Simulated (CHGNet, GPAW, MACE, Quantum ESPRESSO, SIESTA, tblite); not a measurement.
## Quantum ESPRESSO on LaC2 with scattered vacancies (105 atoms): settings compared

How far do other settings of Quantum ESPRESSO move the forces in LaC2 with scattered vacancies (105 atoms)? One run of the same program serves as the yardstick.

Method: the method is named at each step, in Quantum ESPRESSO 7.5.

## (1) Set-up

The cell holds 105 atoms: 35 La and 70 C. Its edges and angles: a = 11.802 Å, b = 11.802 Å, c = 13.144 Å, α = 90.0°, β = 90.0°, γ = 90.0°. It derives from LaC2 (I4/mmm (measured, COD)), repeated 3×3×2. I4/mmm (COD entry) LaC2 (cell 3.934, 3.934, 6.572, 90, 90, 90), 3 x 3 x 2 conventional cells, 1 La, 2 C removed at random; not relaxed, displaced by a Gaussian of 0.02 Å. Then every atom was moved at random, 0.02 Å r.m.s. a Cartesian component.

The yardstick, on the same geometry:

| Item | Value |
| --- | --- |
| method | Kohn-Sham DFT, PBE, SSSP efficiency 1.3.0 pseudopotentials, plane waves (Quantum ESPRESSO 7.5); sssp-pbe-1.3.0-efficiency, cutoffs 60/480 Ry, Γ point |
| r.m.s. force component | 1.267 eV/Å |
| longest force | 7.428 eV/Å |
| pressure | 1.658 GPa |
| time | 16 min on 4 MPI ranks of Arm Neoverse V2, shared host |
| CPU time | 64 min |

## (2) PBE, sssp-1.3.0-efficiency, 35/280 Ry

Method: Kohn-Sham DFT, PBE, SSSP efficiency 1.3.0 pseudopotentials, plane waves.

File pw.in:

```
&control
  calculation = 'scf'
  pseudo_dir = './pseudo'
  outdir = './tmp'
  disk_io = 'none'
  tprnfor = .true.
  tstress = .true.
/
&system
  ibrav = 0
  nat = 105
  ntyp = 2
  ecutwfc = 35
  ecutrho = 280
  nosym = .true.
  occupations = 'smearing'
  smearing = 'fd'
  degauss = 0.003675
/
&electrons
  conv_thr = 5.3e-07
  electron_maxstep = 100
  mixing_beta = 0.2
  mixing_mode = 'local-TF'
  diagonalization = 'david'
/
ATOMIC_SPECIES
La 138.905 La.upf
C 12.011 C.upf
CELL_PARAMETERS angstrom
11.80200 0.00000 0.00000
0.00000 11.80200 0.00000
0.00000 0.00000 13.14400
ATOMIC_POSITIONS crystal
La 0.00162 0.00128 0.99856
La 0.17071 0.16917 0.24982
C 0.99867 0.99958 0.20267
C 0.99916 0.99904 0.30038
C 0.16683 0.16930 0.45013
C 0.16679 0.17093 0.04973
La 0.00004 0.99851 0.50054
La 0.16392 0.16845 0.74932
C 0.00025 0.99857 0.70180
C 0.00152 0.00313 0.80062
C 0.16702 0.16802 0.95524
C 0.16563 0.16776 0.55069
La 0.99937 0.33057 0.00117
La 0.16370 0.50222 0.25163
C 0.99978 0.33358 0.20091
C 0.00174 0.33371 0.29591
C 0.16304 0.50039 0.45081
C 0.16526 0.49794 0.04804
La 0.00088 0.33474 0.49798
La 0.16472 0.49620 0.74818
C 0.99684 0.33188 0.70162
C 0.00188 0.33359 0.79824
C 0.16529 0.50318 0.94868
C 0.16179 0.49949 0.54776
La 0.99709 0.66380 0.00357
La 0.16625 0.83442 0.25198
C 0.00051 0.66290 0.19797
C 0.00226 0.66630 0.29670
C 0.16849 0.83599 0.44615
C 0.16511 0.83501 0.05255
La 0.99927 0.66218 0.49998
La 0.16519 0.83384 0.75211
C 0.99961 0.66671 0.70439
C 0.99749 0.66958 0.80146
C 0.16044 0.83217 0.95373
C 0.16803 0.83702 0.55170
La 0.50179 0.16780 0.24894
C 0.33147 0.99766 0.20105
C 0.33377 0.99763 0.30037
C 0.50082 0.16934 0.44877
C 0.50332 0.17178 0.04723
La 0.33501 0.00006 0.49909
La 0.49860 0.16923 0.74874
C 0.33468 0.99796 0.70021
C 0.50097 0.16309 0.95345
C 0.50355 0.16762 0.54621
La 0.33660 0.33625 0.99867
La 0.50250 0.50051 0.24724
C 0.32845 0.33159 0.20102
C 0.33018 0.33107 0.30175
C 0.50293 0.49851 0.45593
C 0.49636 0.49743 0.04864
La 0.33833 0.33131 0.50242
La 0.49517 0.49913 0.74900
C 0.33376 0.33028 0.70300
C 0.33462 0.33315 0.79685
[... 45 atom lines left out ...]
C 0.66556 0.66410 0.70126
C 0.66398 0.66386 0.79743
C 0.83353 0.83417 0.95207
C 0.83220 0.82912 0.54676
K_POINTS gamma
```

Run with:

```console
OMP_NUM_THREADS=1 mpirun -np 4 pw.x -in pw.in > output.txt
```

The program printed:

```text
Program PWSCF
     gamma-point specific algorithms are used
     one sub-group per band group will be used
     scalapack distributed-memory algorithm (size of sub-group:  2*  2 procs)
     Parallelization info
     sticks:   dense  smooth     PW     G-vecs:    dense   smooth      PW
     Min        2766    1379    342               244310    86368   10794
     Max        2767    1382    343               244318    86371   10801
     Sum       11065    5521   1369               977261   345477   43183
     bravais-lattice index     =            0
     lattice parameter (alat)  =      22.3025  a.u.
     unit-cell volume          =   12354.7901 (a.u.)^3
     number of atoms/cell      =          105
     number of atomic types    =            2
     number of electrons       =       665.00
     number of Kohn-Sham states=          400
     kinetic-energy cutoff     =      35.0000  Ry
     charge density cutoff     =     280.0000  Ry
     scf convergence threshold =      5.3E-07
     mixing beta               =       0.2000
     number of iterations used =            8  local-TF  mixing
     Exchange-correlation= SLA  PW   PBX  PBC
                           (   1   4   3   4   0   0   0)
     crystal axes: (cart. coord. in units of alat)
               a(1) = (   1.000000   0.000000   0.000000 )
               a(2) = (   0.000000   1.000000   0.000000 )
               a(3) = (   0.000000   0.000000   1.113710 )
     reciprocal axes: (cart. coord. in units 2 pi/alat)
               b(1) = (  1.000000  0.000000  0.000000 )
               b(2) = (  0.000000  1.000000  0.000000 )
               b(3) = (  0.000000  0.000000  0.897900 )
     PseudoPot. # 1 for La:
     Pseudo is Projector augmented-wave + core cor, Zval = 11.0
     PseudoPot. # 2 for C :
     Pseudo is Projector augmented-wave + core cor, Zval =  4.0
     atomic species   valence    mass     pseudopotential
     La               11.00   138.90500     La( 1.00)
     C                 4.00    12.01100     C ( 1.00)
     No symmetry found
   Cartesian axes
     number of k points=     1  Fermi-Dirac smearing, width (Ry)=  0.0037
                       cart. coord. in units 2pi/alat
        k(    1) = (   0.0000000   0.0000000   0.0000000), wk =   2.0000000
     Dense  grid:   488631 G-vectors     FFT dimensions: ( 120, 120, 135)
     Smooth grid:   172739 G-vectors     FFT dimensions: (  90,  90,  96)
     Check: negative core charge=   -0.000003
     Initial potential from superposition of free atoms
     starting charge     664.6986, renormalised to     665.0000
     negative rho (up, down):  2.185E-03 0.000E+00
     Starting wfcs are 1400 randomized atomic wfcs
     Self-consistent Calculation
     iteration #  1     ecut=    35.00 Ry     beta= 0.20
     negative rho (up, down):  3.597E-03 0.000E+00
     total energy              =  -17333.08237792 Ry
     estimated scf accuracy    <      19.70579203 Ry
     iteration #  2     ecut=    35.00 Ry     beta= 0.20
     negative rho (up, down):  1.295E-02 0.000E+00
     total energy              =  -17325.87408890 Ry
     estimated scf accuracy    <      15.02733645 Ry
     iteration #  3     ecut=    35.00 Ry     beta= 0.20
     negative rho (up, down):  7.611E-03 0.000E+00
     total energy              =  -17329.13282791 Ry
     estimated scf accuracy    <       4.79072904 Ry
     iteration #  4     ecut=    35.00 Ry     beta= 0.20
     negative rho (up, down):  1.036E-02 0.000E+00
     total energy              =  -17329.04504364 Ry
     estimated scf accuracy    <       2.81788696 Ry
     iteration #  5     ecut=    35.00 Ry     beta= 0.20
     negative rho (up, down):  1.271E-02 0.000E+00
     total energy              =  -17329.02697417 Ry
     estimated scf accuracy    <       0.85847803 Ry
     iteration #  6     ecut=    35.00 Ry     beta= 0.20
[...]
total energy              =  -17329.38662003 Ry
     estimated scf accuracy    <       0.48186428 Ry
[...]
c_bands:  4 eigenvalues not converged
[...]
c_bands:  5 eigenvalues not converged
[...]
c_bands:  2 eigenvalues not converged
[...]
c_bands:  1 eigenvalues not converged
[...]
total energy              =  -17329.36582053 Ry
[...]
iteration # 19     ecut=    35.00 Ry     beta= 0.20
[...]
total energy              =  -17329.36582192 Ry
     estimated scf accuracy    <       0.00000077 Ry
     iteration # 20     ecut=    35.00 Ry     beta= 0.20
[...]
total energy              =  -17329.36582252 Ry
     estimated scf accuracy    <       0.00000059 Ry
     iteration # 21     ecut=    35.00 Ry     beta= 0.20
     negative rho (up, down):  7.427E-03 0.000E+00
     End of self-consistent calculation
          k = 0.0000 0.0000 0.0000 ( 21592 PWs)   bands (ev):
   -22.6282 -22.4732 -22.4687 -22.4552 -22.4340 -22.4124 -22.4102 -22.3930
   -22.3896 -22.3880 -22.3806 -22.3784 -22.3777 -22.3724 -22.3606 -22.3401
   -22.3353 -22.3306 -22.3212 -22.3181 -22.3072 -22.2927 -22.2800 -22.2661
   -22.2455 -22.2322 -22.2202 -22.2134 -22.1952 -22.1907 -22.1893 -22.1709
   -22.1698 -22.1462 -22.0838  -7.2285  -7.2191  -7.1944  -7.1837  -7.1739
    -7.1340  -7.1243  -7.1146  -7.0512  -7.0432  -7.0312  -7.0179  -6.9989
[...]
11.6960  11.7202  11.7289  11.7489  11.7934  11.7990  11.8162  11.8256
    11.8380  11.8582  11.8704  11.8918  11.9020  11.9090  11.9420  11.9625
    12.0041  12.0263  12.0472  12.0631  12.0789  12.0840  12.1113  12.1290
     the Fermi energy is    10.1841 ev
!    total energy              =  -17329.36582255 Ry
     total all-electron energy =    -21372.852670 Ry
     estimated scf accuracy    <       0.00000032 Ry
     smearing contrib. (-TS)   =      -0.03990055 Ry
     internal energy E=F+TS    =  -17329.32592201 Ry
     The total energy is F=E-TS. E is the sum of the following terms:
     one-electron contribution =    -107.21653525 Ry
     hartree contribution      =     433.12174834 Ry
     xc contribution           =    -779.97950182 Ry
     ewald contribution        =   -2666.42754648 Ry
     one-center paw contrib.   =  -14208.82408680 Ry
     convergence has been achieved in  21 iterations
     negative rho (up, down):  7.427E-03 0.000E+00
     Forces acting on atoms (cartesian axes, Ry/au):
     atom    1 type  1   force =     0.02073535   -0.00217990    0.01127973
     atom    2 type  1   force =    -0.01035904   -0.01389868    0.00139581
     atom    3 type  2   force =     0.00631294    0.00257182   -0.02390411
     atom    4 type  2   force =     0.00511428    0.00180642    0.01791353
     atom    5 type  2   force =     0.00602380   -0.00871015    0.07073821
     atom    6 type  2   force =    -0.00608513    0.00337478    0.08513648
[...]
atom  103 type  2   force =    -0.00520553   -0.00293337    0.07678383
     atom  104 type  2   force =    -0.00440444   -0.00141603   -0.08205376
     atom  105 type  2   force =     0.00090619    0.00494989    0.07947653
     Total force =     0.883493     Total SCF correction =     0.001174
     Computing stress (Cartesian axis) and pressure
     negative rho (up, down):  7.427E-03 0.000E+00
          total   stress  (Ry/bohr**3)                   (kbar)     P=        7.71
   0.00002059   0.00000007   0.00000029            3.03        0.01        0.04
   0.00000007   0.00002138   0.00000851            0.01        3.14        1.25
   0.00000029   0.00000851   0.00011528            0.04        1.25       16.96
     Message from routine punch:
     Nothing written, as per user request (disk_io='none')
```

Run time: 7.3 min. Hardware: 4 MPI ranks of Arm Neoverse V2, shared host; peak memory 6.2 GiB.

Banners, paths, timers and routine set-up lines are dropped from the logs unmarked, and long logs keep their key lines alone; longer cuts are marked.

Against the reference:

| Item | Value |
| --- | --- |
| r.m.s. force component | 1.28 eV/Å |
| r.m.s. difference of force components | 19.06 meV/Å |
| longest difference of force vectors | 103.5 meV/Å |
| force difference over r.m.s. force | 1.505 % |
| slope of forces against the reference's | 1.01 |
| correlation of force components | 0.9999 |
| pressure | 0.771 GPa |
| pressure difference | -0.887 GPa |
| energy less the same-level run's | 17.33 meV/atom |
| r.m.s. force difference from the same-level run | 19.06 meV/Å |

This is a coarse setting, run to see what it loses.

Length of the force difference by element (eV/Å):

| element | atoms | mean | most |
| --- | --- | --- | --- |
| C | 70 | 0.034 | 0.10 |
| La | 35 | 0.0018 | 0.0035 |

The surroundings of C68, which has 5 bonded neighbours where the commonest count for C is 6, nearest first, numbered as they follow in the input and with coordinates relative to it.

```
atom      x      y      z  distance (Å)  bonds     Fx     Fy  Fz (eV/Å)
 C68   0.00   0.00   0.00          0.00      5   0.15  -0.17       0.89
 C63   0.04  -0.02   1.29          1.29      5   0.14  -0.06      -0.92
La65   0.03  -0.07  -2.66          2.66      9  -0.69   0.94      -0.31
La70   2.00   1.91   0.63          2.84     10  -0.46  -0.03       0.31
La58  -1.94  -1.97   0.66          2.84      9   0.51  -0.19       0.59
La94   1.96  -2.05   0.61          2.90      9  -0.56  -0.51       0.53
 C79   2.01   1.94  -1.94          3.40      6  -0.07  -0.07      -0.36
 C67  -1.91  -2.06  -1.98          3.44      6   0.14  -0.27       4.70
C103   1.98  -2.06  -2.00          3.49      6  -0.13  -0.08       1.97
```

Forces lie 1.5 % from the reference's, at 0.46 times its CPU time.

The difference per atom is largest on C (0.034 eV/Å on average, against 0.0018 on La).

Within one program, basis, potentials and functional, energies share a zero. Each run against its twin at the usual cutoff or grid and solver:

```
                                     run                              twin  Δ energy (meV/atom)  Δ force, r.m.s. (meV/Å)  CPU time over the twin's
QE PBE, sssp-1.3.0-efficiency, 35/280 Ry  sssp-1.3.0-efficiency, 60/480 Ry                 17.3                     19.1                      0.46
```

## (3) Results

```yaml
force_difference_from_the_reference: QE PBE, sssp-1.3.0-efficiency, 35/280 Ry (coarse), 1.5 %
its_cpu_time: 29 min
```

What this shows: Runs with settings chosen to be coarse differ by 1.5 % (QE PBE, sssp-1.3.0-efficiency, 35/280 Ry). One electronic-structure run takes under half the reference's CPU time: QE PBE, sssp-1.3.0-efficiency, 35/280 Ry, at 1.5 % in 29 min against 64 min. The reference's pressure holds the uncorrected Pulay stress of its 60 Ry basis, so small pressure differences, and their order, may be the reference's own error. The electron count is odd in QE PBE, sssp-1.3.0-efficiency, 60/480 Ry and QE PBE, sssp-1.3.0-efficiency, 35/280 Ry, and they have no spin polarisation, so the unpaired electron is spread evenly over both spins. The reference's pressure of 1.7 GPa belongs to a cell and atoms that aren't relaxed at this level. The runs have no spin polarisation, so any moments at edges, vacancies or dangling bonds can't form. The electronic-structure runs sample only Γ, in a cell whose shortest periodic width is 12 Å, which is coarse for a cell with partly filled levels. Spin–orbit coupling is left out, which matters for the levels of the heavy elements.

[Also dropped from logs without a mark: logging warnings of Python, and SIESTA's first energy breakdown and zero terms.]

[Logs are printed without paths, hosts, clocks, repeated set-up lines and the standing remarks that a program may print on its own settings, such as how far it seeks lower states.]

[Hosts, paths, dates, database ids (printed as entryN), source tags and the programs' standing remarks are cut or masked in the printed files.]
